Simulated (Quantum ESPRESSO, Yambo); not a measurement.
# WSe2 (P6_3/mmc): Bethe-Salpeter spectra with Yambo, part 3 of 3

Wanted: excitons and ε₂ of WSe2 (P6_3/mmc), with cost.

Quantum ESPRESSO 7.5 and Yambo 5.3.0; PBE and many-body steps on it, plane waves. Known limits of the many-body steps: not at the basis limit; no spin-orbit coupling in some runs; coarse k mesh; bindings not settled in the k mesh.

So far. Step 8 (Empty states on the mesh, 6×6×2 mesh, 180 bands): On this mesh the gap is 0.909 eV. Step 10 (k mesh (6×6×2)): The lowest state lies at 1.672 eV, 0.252 eV under the direct gap.

The database entry behind the starting cell differs from later determinations by our own check (a about 0.2 % long), so it need not match the best structure at ambient conditions.

### Step 11. Empty states on the mesh, 9×9×2 mesh, 180 bands

This step: Quantum ESPRESSO 7.5; DFT, PBE with spin-orbit coupling, plane waves, norm-conserving pseudopotentials.

The input, pw.in:

```
&control
  calculation = 'nscf'
  prefix = 'x'
  outdir = 'o'
  pseudo_dir = 'pseudo'
/
&system
  ibrav = 0
  nat = 6
  ntyp = 2
  ecutwfc = 104.0
  nbnd = 180
  force_symmorphic = .true.
  noncolin = .true.
  lspinorb = .true.
/
&electrons
  conv_thr = 1e-9
  electron_maxstep = 80
  diago_full_acc = .true.
  diago_thr_init = 5e-6
/
ATOMIC_SPECIES
  W 183.84 W.upf
  Se 78.971 Se.upf
CELL_PARAMETERS angstrom
  3.2900000000 -0.0000000000 0.0000000000
  -1.6450000000 2.8492235785 0.0000000000
  0.0000000000 0.0000000000 12.9700000000
ATOMIC_POSITIONS crystal
  W 0.3333333333 0.6666666667 0.2500000000
  W 0.6666666667 0.3333333333 0.7500000000
  Se 0.3333333333 0.6666666667 0.6210000000
  Se 0.6666666667 0.3333333333 0.1210000000
  Se 0.3333333333 0.6666666667 0.8790000000
  Se 0.6666666667 0.3333333333 0.3790000000
K_POINTS automatic
  9 9 2 0 0 0
```

The run is started by

```console
$ OMP_NUM_THREADS=1 mpirun -n 8 pw.x -nk 4 -in pw.in > pw.out
```

The log of the run:

```text
[banner, memory and clock lines left out]
Program PWSCF v.7.5 starts

     Atomic positions and unit cell read from directory:
     o/x.save/

     Message from routine setup:
     using ibrav=0 with symmetry is DISCOURAGED, use correct ibrav instead

     bravais-lattice index     =            0
     lattice parameter (alat)  =       6.2172  a.u.
     unit-cell volume          =     820.4630 (a.u.)^3
     number of atoms/cell      =            6
     number of atomic types    =            2
     number of electrons       =       124.00
[...]
-131.7626-131.7626-131.7626-131.7626-131.7625-131.7625-131.7625-131.7625
  -131.7369-131.7369-131.7369-131.7369-131.7368-131.7368-131.7368-131.7368
[...]
-33.4965 -33.4965 -33.4963 -33.4963 -31.5290 -31.5290 -31.5290 -31.5290
     [... 11 further rows ...]
    26.7400  26.7400  27.1473  27.1473  27.7686  27.7686  28.1040  28.1040
    28.3781  28.3781  28.6288  28.6289

          k = 0.0000 0.1283-0.1268 ( 14668 PWs)   bands (ev):

     [... further k-points ...]

     highest occupied, lowest unoccupied level (ev):    14.0434   15.0471

     XML data file, pseudopotentials, collected wavefunctions
```

Elapsed: 2.8 min, on 8 MPI ranks of Intel Xeon 6975P-C (Granite Rapids), shared host; peak memory 2.6 GiB; 22 min of CPU time.

This step gave:

| Property | Result |
| --- | --- |
| gap | 1.004 eV |
| k of the valence top | 0, 0, 0 |
| k of the conduction bottom | 0.1111, 0.2222, 0 |
| least direct gap | 1.312 eV |
| k points computed | 24 |
| lowest point of the top converged band, above the valence top | 13.91 eV |

On this mesh the gap is 1.004 eV.

### Step 12. Conversion and set-up

This step: Yambo 5.3.0; conversion and set-up on PBE with spin-orbit coupling, plane waves, norm-conserving pseudopotentials.

The run is started by

```console
$ (cd o/x.save; p2y > p2y.log; mv SAVE ../..); yambo > setup.log
```

The log of the run:

```text
 Yambo, version 5.3.0

 [02] CORE Variables Setup
 =========================

  [02.01] Unit cells
  ==================

  Cell kind             :  HCP
  Atoms in the cell     :  W  Se
  number of W  atoms    :  2
  number of Se atoms    :   4

  List of atomic masses
  Mass of W     :  183.8400
  Mass of Se    :  78.97100

  List of atomic coordinates    : [cc]
  W1       : -0.31086E-09   3.5895       6.1274      order 1
  W2       :   3.10860   1.79475  18.38231  order 2
  Se1       : -0.31086E-09   3.5895       15.221      order 3
[...]
Q [ 1]         [rlu]:  0.000000  0.000000  0.000000
 Q [ 2]         [rlu]:  0.000000  0.000000 -0.500000
 Q [ 3]         [rlu]: -0.80948E-18  0.11111       0.0000
[...]
Q [ 8]         [rlu]: -0.24284E-17  0.33333     -0.50000
 Q [ 9]         [rlu]: -0.32379E-17  0.44444       0.0000
 Q [10]         [rlu]: -0.32379E-17  0.44444     -0.50000
     [... 12 further rows ...]
 Q [23]         [rlu]:  0.333333  0.333333  0.000000
 Q [24]         [rlu]:  0.333333  0.333333 -0.500000

  [03.01] X indexes
  =================

   [03.01.01] Sigma indexes
   ========================

 [06] Game Over & Game summary
```

### Step 13. k mesh (9×9×2)

This step: Bethe-Salpeter equation on PBE with a scissors shift with spin-orbit coupling, plane waves, norm-conserving pseudopotentials.

The input, bse7.in:

```
optics
bss
bse
em1s
dipoles
rim_cut
RandQpts= 1000000
RandGvec= 1 RL
Chimod= "HARTREE"
BSKmod= "SEX"
BSEmod= "resonant"
BSSmod= "d"
BSENGexx= 20 Ry
BSENGBlk= 4 Ry
% BSEQptR
 1 | 1 |
%
% BSEBands
 121 | 128 |
%
% BEnRange
 0 | 4 | eV
%
% BDmRange
 0.1 | 0.1 | eV
%
BEnSteps= 81
% BLongDir
 1 | 0 | 0 |
%
% BndsRnXs
 89 | 180 |
%
NGsBlkXs= 4 Ry
% LongDrXs
 1 | 1 | 1 |
%
% KfnQP_E
 0.612 | 1.0 | 1.0 |
%
WRbsWF
FFTGvecs= 47 Ry
```

The run is started by

```console
$ OMP_NUM_THREADS=4 mpirun -n 2 yambo -F bse7.in -J bse7 -C bse7 > bse7.log
```

The log of the run:

```text
 Yambo, version 5.3.0

 [02] CORE Variables Setup
 =========================

  [... cell, symmetries and grids as in the set-up ...]

  [02.05] Energies & Occupations
  ==============================

  [X] === General ===
  [X] Electronic Temperature                        :  0.000000  0.000000 [eV K]
  [X] Bosonic    Temperature                        :  0.000000  0.000000 [eV K]
  [X] Finite Temperature mode                       : no
  [X] El. density                                   :  0.10199E+25 [cm-3]
  [X] Fermi Level                                   :  14.04336 [eV]

  [X] === Gaps and Widths ===
  [X] Conduction Band Min                           :  1.003776 [eV]
  [X] Valence Band Max                              :  0.000000 [eV]
  [X] Filled Bands                                  :  124
  [X] Empty Bands                                   :  125  180
  [X] Direct Gap                                    :  1.312105 [eV]
  [X] Direct Gap localized at k                     :  23
  [X] Indirect Gap                                  :  1.003776 [eV]
  [X] Indirect Gap between kpts                     :   1  13
  [X] Last valence band width                       :  1.417150 [eV]
  [X] 1st conduction band width                     :  1.422514 [eV]

 [03] Transferred momenta grid and indexing
 ==========================================

 [BZ sampling] Q-grid is User defined and/or read from the database

 IBZ Q-points                                      :  24
 BZ  Q-points                                      :  162

 K/Q-points units:
 rlu = crystal or reduced units; cc = cartesian coordinates; iku = interal k-units

 Q [ 1]         [rlu]:  0.000000  0.000000  0.000000
 Q [ 2]         [rlu]:  0.000000  0.000000 -0.500000
[...]
X matrix size                                    :   99
  X band range                                     :   89  180
  X e/h energy range                               : -1.000000 -1.000000 [eV]
  X Time ordering                                  : T
  X Hxc Kernel                                     : HARTREE
  X Drude frequency                                :  0.000000  0.000000
  X poles                                          :  100.0000 [o/o]
  RL vectors in the sum                            :   4457
  [r,Vnl] included                                 : yes
  Field direction                                  :  0.577350E-5  0.577350E-5  0.577350E-5
  BZ energy Double Grid                            : no
  BZ energy DbGd points                            : 0
  BZ Q point size factor                           : -1.000000
  X Optical Averaged directions                    : none

 [08] Bethe Salpeter Equation driver
 ===================================

  [08.01] Bethe Salpeter Equation @q1
  ===================================

   [08.01.01] Transition pre-analysis @q1
   ======================================

   [08.01.02] Transition Groups build-up @q1
   =========================================

   [BSK] Transition groups (total):   48
   [BSK] Size (resonant):  2592
   [BSK]         (total):  2592
   [BSK] N. of matrices :  1

   [08.01.03] Loading Dipoles @q1
   ==============================

   [08.01.04] Independent Particles properties @q1
   ===============================================

   ==========================================================

   [BSE] Exchange components :  1265
   [BSE] Correlation components :    99   889

    [08.01.05.01] Screened interaction header I/O
    =============================================

    [08.01.05.02] Main kernel loop
    ==============================

    [08.01.05.03] Wave-Function Phases
    ==================================

    [BSE] WF phases found       :  56.42361 [o/o]

   [08.01.06] BSE solver(s) @q1
   ============================

   [08.01.07] Diago Solver @q1
   ===========================

 [11] Game Over & Game summary
```

This step gave:

- transitions in the window: 2592
- direct gap of the transition levels: 1.924 eV
- lowest state: 1.768 eV
- first strong exciton (over a fiftieth of the strongest listed): 1.829 eV
- binding of the lowest state below the direct gap: 0.1559 eV
- Coulomb term of one mesh cell: 0.1203 eV

The binding is 1.3 times the screened Coulomb term of one mesh cell (0.12 eV), so it is not shown settled.

The lowest state lies at 1.768 eV, 0.156 eV under the direct gap.

The window of bands is narrower than in the first exciton run, so this row is not like for like with it.

### Step 14. Spectrum in a wider window

The input, bse8.in:

```
optics
bss
bse
em1s
dipoles
rim_cut
RandQpts= 1000000
RandGvec= 1 RL
Chimod= "HARTREE"
BSKmod= "SEX"
BSEmod= "resonant"
BSSmod= "h"
BSENGexx= 20 Ry
BSENGBlk= 4 Ry
% BSEQptR
 1 | 1 |
%
% BSEBands
 117 | 136 |
%
% BEnRange
 0 | 7 | eV
%
% BDmRange
 0.1 | 0.1 | eV
%
BEnSteps= 141
% BLongDir
 1 | 0 | 0 |
%
% BndsRnXs
 89 | 180 |
%
NGsBlkXs= 4 Ry
% LongDrXs
 1 | 1 | 1 |
%
% KfnQP_E
 0.612 | 1.0 | 1.0 |
%
BSHayTrs= -0.02
FFTGvecs= 47 Ry
```

The run is started by

```console
$ OMP_NUM_THREADS=4 mpirun -n 2 yambo -F bse8.in -J bse8,bse7_W -C bse8 > bse8.log
```

The log of the run:

```text
 Yambo, version 5.3.0

 [02] CORE Variables Setup
 =========================

  [... cell, symmetries and grids as in the set-up ...]

  [02.05] Energies & Occupations
  ==============================

  [X] === General ===
  [X] Electronic Temperature                        :  0.000000  0.000000 [eV K]
  [X] Bosonic    Temperature                        :  0.000000  0.000000 [eV K]
  [X] Finite Temperature mode                       : no
  [X] El. density                                   :  0.10199E+25 [cm-3]
[...]
[08.01.06] BSE solver(s) @q1
   ============================

   [08.01.07] Haydock Solver in the optics basis @q1 using the hermitian scheme
   ============================================================================

   Accuracy (requested)      : -0.020000 [o/o]

   [WARNING] [EPS_extend] Possible inaccuracy in the EPS prolungation

   [WARNING] [EPS_extend] Possible inaccuracy in the EPS prolungation

   [WARNING] [EPS_extend] Possible inaccuracy in the EPS prolungation

   [WARNING] [EPS_extend] Possible inaccuracy in the EPS prolungation

   [WARNING] [EPS_extend] Possible inaccuracy in the EPS prolungation
   Iterations                :   57

 [11] Game Over & Game summary
```

Numbers from this step:

| Property | Result |
| --- | --- |
| transitions in the window | 15552 |
| direct gap of the transition levels | 1.924 eV |

### Step 15. The runs together

```tsv
run	mesh	transitions	broadening (eV)	direct gap (eV)	lowest state (eV)	binding (eV)	mesh cell's term (eV)	tallest peak (eV)	height
excitons	3×3×1	432	0.1	1.924	1.429	0.495	0.234	1.55	42.5
k mesh (6×6×2)	6×6×2	2304	0.1	1.924	1.672	0.252	0.151	3.05	19.0
k mesh (9×9×2)	9×9×2	2592	0.1	1.924	1.768	0.156	0.120	2.85	17.4
spectrum in a wider window	9×9×2	15552	0.1	1.924	-	-	-	3.25	21.3
```

### Step 16. Summary of results

```yaml
excitons: lowest state 1.429 eV
k_mesh_6x6x2: lowest state 1.672 eV (not settled in the k mesh)
k_mesh_9x9x2: lowest state 1.768 eV (not settled in the k mesh)
spectrum_in_a_wider_window: tallest peak 3.2 eV
```

In words: On the 3×3×1 mesh the lowest exciton lies at 1.429 eV, 0.495 eV below the direct gap; one cell of the mesh carries a screened Coulomb term of 0.23 eV by a cubic estimate, rough for this lattice, so this binding is not shown settled. That state is dark or weak; the first strong one lies at 1.540 eV. Bindings below are those of the lowest state. k mesh (6×6×2), against «excitons (3×3×1)»: the lowest state moves by +0.243 eV (keys changed: BSEBands, the mesh and the band window). k mesh (9×9×2), against «k mesh (6×6×2)»: the lowest state moves by +0.096 eV (keys changed: BSEBands, the mesh and the band window). Spectrum in a wider window, against «k mesh (9×9×2)»: the tallest peak goes from 2.85 eV to 3.25 eV (keys changed: BSEBands, BSSmod, BEnSteps, BEnRange, BSHayTrs and the band window). Lines within a few meV of each other can be one level split by numerical noise, or distinct levels. Screening is static and electronic alone, and only transitions inside the band window count. The 3×3×1 mesh is coarse for this cell, which bears on the long-range parts of exchange and screening.

[Paths, hosts, dates, memory and timing lines, banners, echoed tables and standing remarks are left out of the program output.]

[Logs are printed without paths, hosts, clocks, repeated set-up lines and the standing remarks that a program may print on its own settings, such as how far it seeks lower states.]

[Runs of the session that timed out or met a known fault of the program may be left out.]

[Hosts, paths, dates, database ids (printed as entryN), source tags and the programs' standing remarks are cut or masked in the printed files.]
